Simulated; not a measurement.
# P4Ru (P2_1/c): S_P, q = 0, part 2 of 3

Aim: the structure, spin and electronic states of S_P in P4Ru (P2_1/c) with charge 0. The model is a cell of 40 host atoms with 1 P taken out and 1 S put in.

Plane-wave PAW DFT, PBEsol; relaxation and single points of a defect supercell.

So far: Set-up; Geometry, PBEsol.

## 3. Single point on the relaxed structure

Level of this step: plane-wave PAW DFT, PBEsol; single point of a neutral defect supercell on the structure relaxed with PBEsol.

This run also reports how far each state near the gap is spread, and the spin density at the nuclei.

Contents of q0_M1.point/input.yaml:

```yaml
crystal:
  checkpoint: "../q0_M1.relax.run"
  host: checkpoint
basis:
  ecutwfc: 420
  xc_grid: 2
hamiltonian:
  xc: pbesol
kpoints:
  mp_grid: { grid: [1, 1, 1] }
magnetization:
  spin_polarized: true
  initial_magnetization: 1
  spin_locking: { lock_magnetization: hard }
scf:
  occupations: { method: fixed }
  max_iter: 100
output:
  forces: true
  eigenvalues: true
  charged_corrections:
    epsilon: [[18.16, 0.0, 0.5], [0.0, 19.61, 0.0], [0.5, 0.0, 18.25]]
    static_epsilon: [[23.64, 0.0, 0.68], [0.0, 24.71, 0.0], [0.68, 0.0, 21.72]]
    defect_position: [0.721182, 0.767819, 0.737443]
  eigenstates: { localisation: true }
  populations: true
  efg: {}
checkpoint:
  read: "../q0_M1.relax.run"
  write: "../q0_M1.point.run"
  compress: false
  write_wavefunctions: false
  write_every: 100000
```

Started as:

```
> dft run input.yaml --threads 2 --pin off --max-ram 3768MiB --backend cpu --events-out ev --progress --plain --runs-dir out
```

Numbers of over 12 decimals in the logs are rounded to 6 here.

Log:

```text
[...]
crystal.checkpoint: the structure is that of <dir>, a `relax` run, at its step 8: its result, under pbesol at a charge of 0 e; 40 atoms read, 0 with a starting moment; crystal.structure_sha256 for this input is
Ru: output.efg is read without spin–orbit coupling, which moves field gradients at and beside such atoms by some per cent and up to a factor of two; PAW files take it under magnetization.noncollinear and magnetization.spin_orbit
[...]
Crystal: 40 atoms, lattice volume = 607.143 Å³
Basis set: ecut = 420 eV, 11855 PW (Γ), exchange–correlation on 144×128×144 points (8 copies of the dense FFT grid, shifted against one another)
Bands: 185, of which v1, the nominal top of the filled ones, is band 145 counted from 1 (144 counted from 0)
Symmetry: 1 space group operations
[...]
k-points: 1
[...]
Stability of the state it starts from, as read at its close in the collinear treatment: not read negative (Ritz values of 1 − χ₀K, real part plus size of imaginary part, from 0.97 to 1.1, by its mixing steps under no symmetry); [...]
Starting moments: Σ|m| = 1 μB on 40 of 40 sites; this step starts from the density that it was given
[...]
SCF iter   1: F=—  HF=-70376.354872 eV  |F-HF|=—  |Δ(HF+E_count)|=         —  Δρ=3.14e-7 (↑3.14e-7 ↓3.13e-7)  dr2=2.08e-9  dr2_m=5.04e-11  M=1.000 μB ∫|m|=1.148 μB  β_m=0.30  ethr=2.26e-12  ⟨swp⟩=3.5  Hψ=901  notcnv=0
[...]
SCF iter   2: F=-70376.354872 eV  HF=-70376.354872 eV  |F-HF|=5.82e-11  |Δ(HF+E_count)|=  2.91e-11  Δρ=2.35e-7 (↑2.29e-7 ↓2.35e-7)  dr2=1.13e-9  dr2_m=2.73e-11  M=1.000 μB ∫|m|=1.148 μB  ethr=1.00e-12  ⟨swp⟩=1.0  Hψ=378  notcnv=0
SCF 1 converged in 2 iterations: F = -70376.354872 eV  dr2 = 1.13e-9
[...]
SCF converged after 2 iterations
[...]
Magnetization: 1.0000 μB (145.0000 up, 144.0000 down)
Absolute magnetization: 1.1538 μB (∫|ρ↑−ρ↓|, with the PAW one-centre terms)
[...]
Per-site moments (μB) at R_I (Å): [(0.00682555, 0.898262), (0.00798728, 0.894996), (0.00850275, 0.897219), [... 37 left out ...]
Free energy (F): -70376.354872 eV
[...]
Internal energy: -70376.354872 eV  (E = F + TS)
E sigma→0 (E₀):  -70376.354872 eV
Fermi energy:    12.469616 (↑ 12.469616, ↓ 11.882994) eV
[...]
--- Forces (eV/Å), atoms counted from 1 ---
  atom   1  P     -0.00384116    -0.00218175     0.00027639
  atom   2  P      0.00205278     0.00016016     0.00013624
  [... 7 atoms left out ...]
  atom  10  P     -0.00128922    -0.00224443    -0.00021583
  [... 1 atom left out ...]
  atom  12  P     -0.00191069    -0.00336770    -0.00127240
  [... 3 atoms left out ...]
  atom  16  S      0.00565880    -0.00061703     0.00360198
  [... 3 atoms left out ...]
  atom  20  P     -0.00055605    -0.00005219     0.00344651
  [... 2 atoms left out ...]
  atom  23  P     -0.00756022     0.00428342    -0.00354192
  atom  24  P      0.00077964     0.00313467    -0.00229781
  [... 3 atoms left out ...]
  atom  28  P      0.00458483     0.00514863    -0.00682067
  [... 3 atoms left out ...]
  atom  32  P      0.00176917    -0.00295552     0.00272634
  [... 3 atoms left out ...]
  atom  36  Ru    -0.00019761    -0.00114362     0.00411975
  atom  37  Ru     0.00674347    -0.00690123    -0.00563615
  [... 3 atoms left out ...]
  max |Σ_I F_I| component: 1.28e-5 eV/Å
--- PAW observables at the nuclei: V_zz in 10²¹ V/m², potentials from the cell's mean, atoms counted from 1 ---
  [... 18 lines on atoms farther from the defect left out ...]
  atom  10  P  V_zz =    -8.060772   η = 0.7320   by run symmetry: allowed
            electrostatic potential = -1498.579184 V   contact ρ = 15963.122076 e/Å³   contact ρ_s (e/Å³): all electrons +0.697604, valence +0.677134
  [... 2 lines on atoms farther from the defect left out ...]
  atom  12  P  V_zz =    -8.421779   η = 0.7272   by run symmetry: allowed
[...]
atom  16  S  V_zz =    -9.747466   η = 0.9466   by run symmetry: allowed
[...]
atom  20  P  V_zz =    +7.206322   η = 0.6693   by run symmetry: allowed
[...]
atom  23  P  V_zz =    -7.439378   η = 0.9312   by run symmetry: allowed
[...]
atom  24  P  V_zz =    -4.427553   η = 0.6219   by run symmetry: allowed
[...]
atom  28  P  V_zz =    -4.592008   η = 0.6840   by run symmetry: allowed
[...]
atom  32  P  V_zz =    -5.009110   η = 0.8383   by run symmetry: allowed
[...]
atom  36  Ru V_zz =   -11.362020   η = 0.0905   by run symmetry: allowed
[...]
atom  37  Ru V_zz =   -11.200622   η = 0.2712   by run symmetry: allowed
[...]
--- Band table (eV) ---
[...]
--- Löwdin populations: 40 sites ---
  site symbol       q [e]    m [muB]
     0      P      4.9283     0.0105
     1      P      4.9332     0.0146
  [... 7 atoms left out ...]
     9      P      4.9521     0.0163
  [... 1 atom left out ...]
    11      P      4.9534     0.0167
  [... 3 atoms left out ...]
    15      S      5.9152     0.0212
  [... 3 atoms left out ...]
    19      P      4.7567     0.0837
  [... 2 atoms left out ...]
    22      P      4.7382     0.0543
    23      P      4.8224     0.0445
  [... 3 atoms left out ...]
    27      P      4.8153     0.0593
  [... 3 atoms left out ...]
    31      P      4.7979     0.0359
  [... 3 atoms left out ...]
    35     Ru     16.0597    -0.0039
    36     Ru     16.0613    -0.0039
  [... 3 atoms left out ...]
  spilling = 0.013028 (of n_electrons = 289.000000)
```

Wall time 20 s (2 threads of Arm Neoverse V2, shared host); peak memory 0.98 GiB; 37 s of CPU time.

From eigenstates.tsv, first k-point; energies on the run's zero. The participation number counts the atoms that a state is spread over, of 40; bands count from 0.

```
spin  band  energy (eV)  occupation  participation  largest share on  share
down   138       11.087        1.00           21.3              Ru38   0.09
down   139       11.115        1.00           31.4              Ru33   0.06
down   140       11.131        1.00           23.9              Ru39   0.09
down   141       11.281        1.00           15.9              Ru33   0.10
down   142       11.812        1.00           31.8               P15   0.05
down   143       11.883        1.00           31.8               P12   0.05
down   144       12.573        0.00           33.2               P20   0.06
down   145       12.778        0.00           14.5              Ru35   0.14
down   146       12.793        0.00           16.6              Ru38   0.14
down   147       12.806        0.00           22.9              Ru39   0.09
down   148       12.823        0.00           15.8              Ru37   0.13
  up   139       11.101        1.00           26.2              Ru35   0.08
  up   140       11.121        1.00           21.5              Ru39   0.10
  up   141       11.276        1.00           15.9              Ru33   0.10
  up   142       11.803        1.00           31.8               P15   0.05
  up   143       11.874        1.00           31.8               P12   0.05
  up   144       12.470        1.00           32.9               P20   0.06
  up   145       12.753        0.00           14.6              Ru35   0.15
  up   146       12.763        0.00           11.7              Ru38   0.17
  up   147       12.782        0.00           19.9              Ru37   0.11
  up   148       12.803        0.00           16.5              Ru37   0.12
  up   149       13.351        0.00           34.4               P20   0.06
```

Under PBEsol at the zone centre alone, the highest filled state is spin up, spread over 33 of 40 atoms, and the lowest empty one, 0.10 eV above it, is spin down, spread over 33 of 40 atoms.

Löwdin populations of the atoms near the centre, and their excess over far atoms of the same element, which can also hold differences between inequivalent host sites (the log counts sites from 0):

```
atom  distance from the centre (Å)  electrons  excess
 S16                          0.09      5.915       -
 P23                          2.21      4.738  -0.126
 P20                          2.28      4.757  -0.108
Ru37                          2.36     16.061  -0.008
Ru36                          2.37     16.060  -0.009
 P12                          3.04      4.953   0.089
 P10                          3.10      4.952   0.088
 P32                          3.25      4.798  -0.067
```

The atoms' spheres hold 0.38 of the 1 μB, none over 0.04 μB.

Contact couplings A = (2/3) μ0 ge μB gN μN ρs / (2S h), for each element's most abundant magnetic isotope:

```
atom  isotope  distance from the centre (Å)  contact spin density (e/Å³)  A (MHz)
  P8      31P                          5.04                        0.890    238.8
 P15      31P                          4.66                        0.758    203.4
 P12      31P                          3.04                        0.740    198.6
  P3      31P                          5.40                        0.726    194.7
  P7      31P                          4.12                        0.701    188.2
 P10      31P                          3.10                        0.698    187.2
 P11      31P                          3.52                        0.632    169.7
  P9      31P                          3.56                        0.595    159.6
  P1      31P                          3.62                        0.570    153.0
  P2      31P                          5.40                        0.533    143.1
```

(Continued in part 3 of 3.)

[Logs are printed without paths, hosts, clocks, repeated set-up lines and the standing remarks that a program may print on its own settings, such as how far it seeks lower states.]

[Hosts, paths, dates, database ids (printed as entryN), source tags and the programs' standing remarks are cut or masked in the printed files.]

[A defect's name tells the site on which it was built; relaxed atoms can leave that site.]

[For some hosts the program warned that the k-mesh of the response run may be too coarse for force constants and the static dielectric constant; such warnings are not shown here.]
